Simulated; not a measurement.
# MgB2C2 (Pnnm): the host for defect calculations, part 2 of 2

Aim: the runs on the perfect crystal MgB2C2 (Pnnm) that a defect calculation needs first.

Plane-wave PAW DFT, PBEsol; relaxation of the host's cell and atoms (the session's first sound run).

So far: Starting point; Host cell relaxation. The relaxed cell has a, b, c = 4.617, 7.171, 2.766 Å (conventional setting).

## 3. Dielectric tensors of the host

The response to a uniform electric field gives the electronic dielectric tensor.

This step: plane-wave PAW DFPT, PBEsol; dielectric tensors, Born charges and zone-centre modes of the host.

eps/input.yaml

```yaml
crystal:
  lattice:
    - [4.6170489433, 0.0, 0.0]
    - [0.0, 7.1710111924, 0.0]
    - [0.0, 0.0, 2.7658961608]
  atoms:
    - { symbol: Mg, position: [0.5, 0.5, 0.5] }
    - { symbol: Mg, position: [0.0, 0.0, 0.0] }
    - { symbol: B, position: [0.8841234691, 0.7296063549, 0.5] }
    - { symbol: B, position: [0.1158765309, 0.2703936451, 0.5] }
    - { symbol: B, position: [0.6158765309, 0.2296063549, 0.0] }
    - { symbol: B, position: [0.3841234691, 0.7703936451, 0.0] }
    - { symbol: C, position: [0.7843270563, 0.220820216, 0.5] }
    - { symbol: C, position: [0.2156729437, 0.779179784, 0.5] }
    - { symbol: C, position: [0.7156729437, 0.720820216, 0.0] }
    - { symbol: C, position: [0.2843270563, 0.279179784, 0.0] }
basis:
  ecutwfc: 420
hamiltonian:
  xc: pbesol
kpoints:
  mp_grid: { grid: [5, 4, 9] }
scf:
  occupations: { method: fixed }
  max_iter: 100
phonons:
  method: dfpt
  dielectric: true
  rigid_motions: translations
```

Launch:

```console
> dft run input.yaml --threads 2 --pin off --max-ram 3768MiB --backend cpu --events-out ev --progress --plain --runs-dir out
```

Numbers of over 12 decimals in the logs are rounded to 6 here.

The program printed:

```text
[...]
Crystal: 10 atoms, lattice volume = 91.576 Å³
Basis set: ecut = 420 eV, 1769 PW (Γ), exchange–correlation on 64×96×40 points (8 copies of the dense FFT grid, shifted against one another)
Bands: 34, of which v1, the nominal top of the filled ones, is band 24 counted from 1 (23 counted from 0)
Symmetry: 8 space group operations
k-points: 91 of 180 (irreducible under 1 space group operation, time reversal used)
[...]
SCF iter   1: F=—  HF=-5422.930103 eV  |F-HF|=—  |Δ(HF+E_count)|=         —  Δρ=5.99e-3  dr2=1.85e-2  ethr=1.77e-3  ⟨swp⟩=5.2  Hψ=11940  notcnv=0  defer=716
[...]
SCF iter   8: F=-5422.926790 eV  HF=-5422.926790 eV  |F-HF|=2.00e-11  |Δ(HF+E_count)|=   1.55e-9  Δρ=3.04e-7  dr2=4.18e-11  ethr=1.00e-12  ⟨swp⟩=13.4  Hψ=23911  notcnv=0
SCF 1 converged in 8 iterations: F = -5422.926790 eV  dr2 = 4.18e-11
[...]
NSCF: frozen V_eff on 6 k-points
DFPT response loops at Γ: preconditioner auto → Resta (q_TF=auto, 2.450 Å⁻¹)  ε∞=7.0 (no band partly filled); β = 1.00, the filter's whole step (`scf.mixing.beta` (0.50) is not read by the response loops at its default; [...]
── the response to a field inside a basis, on 8×6×12 k-points: an SCF that follows is theirs, and a resumed run solves both again ──
Bands: 25, of which v1, the nominal top of the filled ones, is band 24 counted from 1 (23 counted from 0)
k-points: 72 of 576
[...]
Eigensolver: Dense (72 Hₖ)
SCF iter   1: F=—  HF=-5422.905513 eV  |F-HF|=—  |Δ(HF+E_count)|=         —  Δρ=2.06e-4  dr2=9.00e-6  ethr=1.00e-1
[...]
SCF iter   3: F=-5422.905520 eV  HF=-5422.905520 eV  |F-HF|=1.33e-9  |Δ(HF+E_count)|=   2.11e-6  Δρ=5.75e-6  dr2=2.16e-8  ethr=6.18e-9
SCF 1 converged in 3 iterations: F = -5422.905520 eV  dr2 = 2.16e-8
[...]
WARN: field response: ε∞ stands inside a basis, on 8×6×12 points; [...]
SCF converged after 8 iterations
Free energy (F): -5422.926790 eV
[...]
Internal energy: -5422.926790 eV  (E = F + TS)
E sigma→0 (E₀):  -5422.926790 eV
Fermi energy:    8.152647 eV
[...]
--- Band table (eV; the first three rows and the last of 91) ---
[...]
[... further k-points left out ...]
--- Phonons (Γ-DFPT): 9 representative perturbations + reference, on 91 of 180 k-points (Σ response iterations 27) ---
  k mesh reduced under 1 symmetry operation, with k and −k counted as one. Each operation leaves every solved perturbation unchanged. A smaller set is not considered because the run solves the response to a homogeneous field
  ASR residual: 3.186e-4 → 0.000e0 eV/Å²; symmetrization residual: 1.849e-6 eV/Å²
  ASR residual per site (eV/Å²): 3.19e-4 3.19e-4 3.84e-5 3.84e-5 3.84e-5 3.84e-5 3.91e-5 3.91e-5 3.91e-5 3.91e-5
  Γ frequencies (cm⁻¹): 0.00 0.00 0.00 145.34 184.32 215.42 219.63 244.61 304.93 313.33 364.72 401.08 402.43 455.68 507.75 508.56 673.67 693.49 758.32 778.97 1005.83 1006.56 1040.62 1041.10 1047.58 1064.56 1134.78 1136.31 1150.04 1155.53
  ε∞ (high-frequency dielectric tensor):
       10.491892    -0.000000     0.000000
       -0.000000     6.472918     0.000000
        0.000000     0.000000     9.366240
  ε⁰ (static dielectric tensor: ions relaxed, cell fixed):
       15.981691     0.000000     0.000000
        0.000000    10.306872     0.000000
        0.000000     0.000000    13.233209
  ε⁰ − ε∞ (ionic part):
        5.489799     0.000000     0.000000
        0.000000     3.833954     0.000000
        0.000000     0.000000     3.866968
  softest optical mode at Γ: 145.34 cm⁻¹; the repairs (sum rule, projections) moved no ω² at Γ by more than (2.27 cm⁻¹)²
  Born effective charges Z* (e; rows j = field, columns β = displacement):
    site 0:
         1.63196   -0.69968    0.00000
         0.19696    2.63620    0.00000
         0.00000    0.00000    1.74876
    site 1:
         1.63196    0.69968    0.00000
        -0.19696    2.63620   -0.00000
         0.00000   -0.00000    1.74876
    site 2:
         2.24918   -0.09409    0.00000
         0.29307    0.28847   -0.00000
         0.00000    0.00000    2.08136
    site 3:
         2.24918   -0.09409    0.00000
         0.29307    0.28847   -0.00000
         0.00000    0.00000    2.08136
    site 4:
         2.24918    0.09409    0.00000
        -0.29307    0.28847    0.00000
         0.00000   -0.00000    2.08136
    site 5:
         2.24918    0.09409    0.00000
        -0.29307    0.28847    0.00000
         0.00000   -0.00000    2.08136
    site 6:
        -3.06516    0.51730   -0.00000
         0.12998   -1.60657    0.00000
        -0.00000    0.00000   -2.95574
    site 7:
        -3.06516    0.51730   -0.00000
         0.12998   -1.60657    0.00000
        -0.00000    0.00000   -2.95574
    site 8:
        -3.06516   -0.51730   -0.00000
        -0.12998   -1.60657   -0.00000
        -0.00000   -0.00000   -2.95574
    site 9:
        -3.06516   -0.51730   -0.00000
        -0.12998   -1.60657   -0.00000
        -0.00000   -0.00000   -2.95574
  Z* charge neutrality: 7.759e-3 e pre-enforcement
  solved inside a basis spanned on kpoints, on 8×6×12 k-points, its susceptibility summed on 10×8×18: ε∞ is read to err by 4.2e-2, Z* by 1.9e-2 e (field_mesh: kpoints solves on kpoints); Z* is corrected for what the basis lacks
  optical modes at Γ without the LO–TO term, one row a degenerate level:
      ω (cm⁻¹)  modes    IR ((D/Å)²/amu)
        145.34      1             0.0000
        184.32      1             0.0000
        215.42      1             4.5430
        219.63      1             0.0935
        244.61      1             0.0000
        304.93      1             8.0858
        313.33      1             0.0000
        364.72      1             3.8501
        401.08      1             0.0000
        402.43      1            23.5843
        455.68      1             3.5339
        507.75      1             0.0000
        508.56      1             0.0000
        673.67      1             0.0000
        693.49      1             5.6655
        758.32      1             8.5225
        778.97      1             0.0000
       1005.83      1             0.0000
       1006.56      1             0.4403
       1040.62      1             0.0000
       1041.10      1             0.0000
       1047.58      1             0.0000
       1064.56      1             2.0307
       1134.78      1           101.8253
       1136.31      1             0.0000
       1150.04      1           105.8963
       1155.53      1             0.0000
  optical modes at Γ + LO–TO along q̂ = [1.0000, 0.0000, 0.0000]:
      ω (cm⁻¹)  modes    IR ((D/Å)²/amu)
        145.34      1             0.0000
        184.32      1             0.0000
        219.63      1             0.0935
        231.84      1             2.3839
        244.61      1             0.0000
        304.93      1             8.0858
        313.33      1             0.0000
        374.02      1             2.4473
        401.08      1             0.0000
        402.43      1            23.5843
        463.48      1             2.9088
        507.75      1             0.0000
        508.56      1             0.0000
        673.67      1             0.0000
        700.95      1             3.8600
        758.32      1             8.5225
        778.97      1             0.0000
       1005.83      1             0.0000
       1006.56      1             0.4403
       1040.62      1             0.0000
       1041.10      1             0.0000
       1047.58      1             0.0000
       1064.56      1             2.0307
       1134.78      1           101.8253
       1136.31      1             0.0000
       1155.53      1             0.0000
       1250.97      1           111.8890
  optical modes at Γ + LO–TO along q̂ = [0.0000, 1.0000, 0.0000]:
      ω (cm⁻¹)  modes    IR ((D/Å)²/amu)
        145.34      1             0.0000
        184.32      1             0.0000
        215.42      1             4.5430
        220.05      1             0.0284
        244.61      1             0.0000
        304.93      1             8.0858
        313.33      1             0.0000
        364.72      1             3.8501
        401.08      1             0.0000
        455.68      1             3.5339
        488.99      1            19.1080
        507.75      1             0.0000
        508.56      1             0.0000
        673.67      1             0.0000
        693.49      1             5.6655
        778.97      1             0.0000
        782.34      1            12.1581
       1005.83      1             0.0000
       1007.44      1             0.5522
       1040.62      1             0.0000
       1041.10      1             0.0000
       1047.58      1             0.0000
       1068.60      1             2.8246
       1134.78      1           101.8253
       1136.31      1             0.0000
       1150.04      1           105.8963
       1155.53      1             0.0000
  optical modes at Γ + LO–TO along q̂ = [0.0000, 0.0000, 1.0000]:
      ω (cm⁻¹)  modes    IR ((D/Å)²/amu)
        145.34      1             0.0000
        184.32      1             0.0000
        215.42      1             4.5430
        219.63      1             0.0935
        244.61      1             0.0000
        313.33      1             0.0000
        330.96      1             5.4646
        364.72      1             3.8501
        401.08      1             0.0000
        402.43      1            23.5843
        455.68      1             3.5339
        507.75      1             0.0000
        508.56      1             0.0000
        673.67      1             0.0000
        693.49      1             5.6655
        758.32      1             8.5225
        778.97      1             0.0000
       1005.83      1             0.0000
       1006.56      1             0.4403
       1040.62      1             0.0000
       1041.10      1             0.0000
       1047.58      1             0.0000
       1064.56      1             2.0307
       1136.31      1             0.0000
       1150.04      1           105.8963
       1155.53      1             0.0000
       1242.77      1           104.4465
```

Wall time 3.9 min (2 threads of Arm Neoverse V1, shared host); peak memory 1.4 GiB; 7.6 min of CPU time.

Electronic dielectric tensor:

```
10.49  0.00  0.00
 0.00  6.47  0.00
 0.00  0.00  9.37
```

Static dielectric tensor:

```
15.98  0.00  0.00
 0.00 10.31  0.00
 0.00  0.00 13.23
```

The principal values of the electronic dielectric tensor are 6.47, 9.37 and 10.49. The principal values of the static dielectric tensor are 10.31, 13.23 and 15.98.

## 4. Results

```json
{
  "primitive cell vectors, lengths": "4.617, 7.171, 2.766 Å",
  "electronic dielectric constant": "principal values (6.47, 9.37, 10.49)",
  "static dielectric constant": "principal values (10.31, 13.23, 15.98)",
  "gap on the k-mesh of the response run (PBEsol)": "1.22 eV"
}
```

In words: The k-mesh can miss the band edges, so this gap is an upper bound at this level. All at zero temperature.

[Logs are printed without paths, hosts, clocks, repeated set-up lines and the standing remarks that a program may print on its own settings, such as how far it seeks lower states.]

[Hosts, paths, dates, database ids (printed as entryN), source tags and the programs' standing remarks are cut or masked in the printed files.]

[Runs of the host that timed out are not shown.]

[For some hosts the program warned that the k-mesh of the response run may be too coarse for force constants and the static dielectric constant; such warnings are not always shown.]
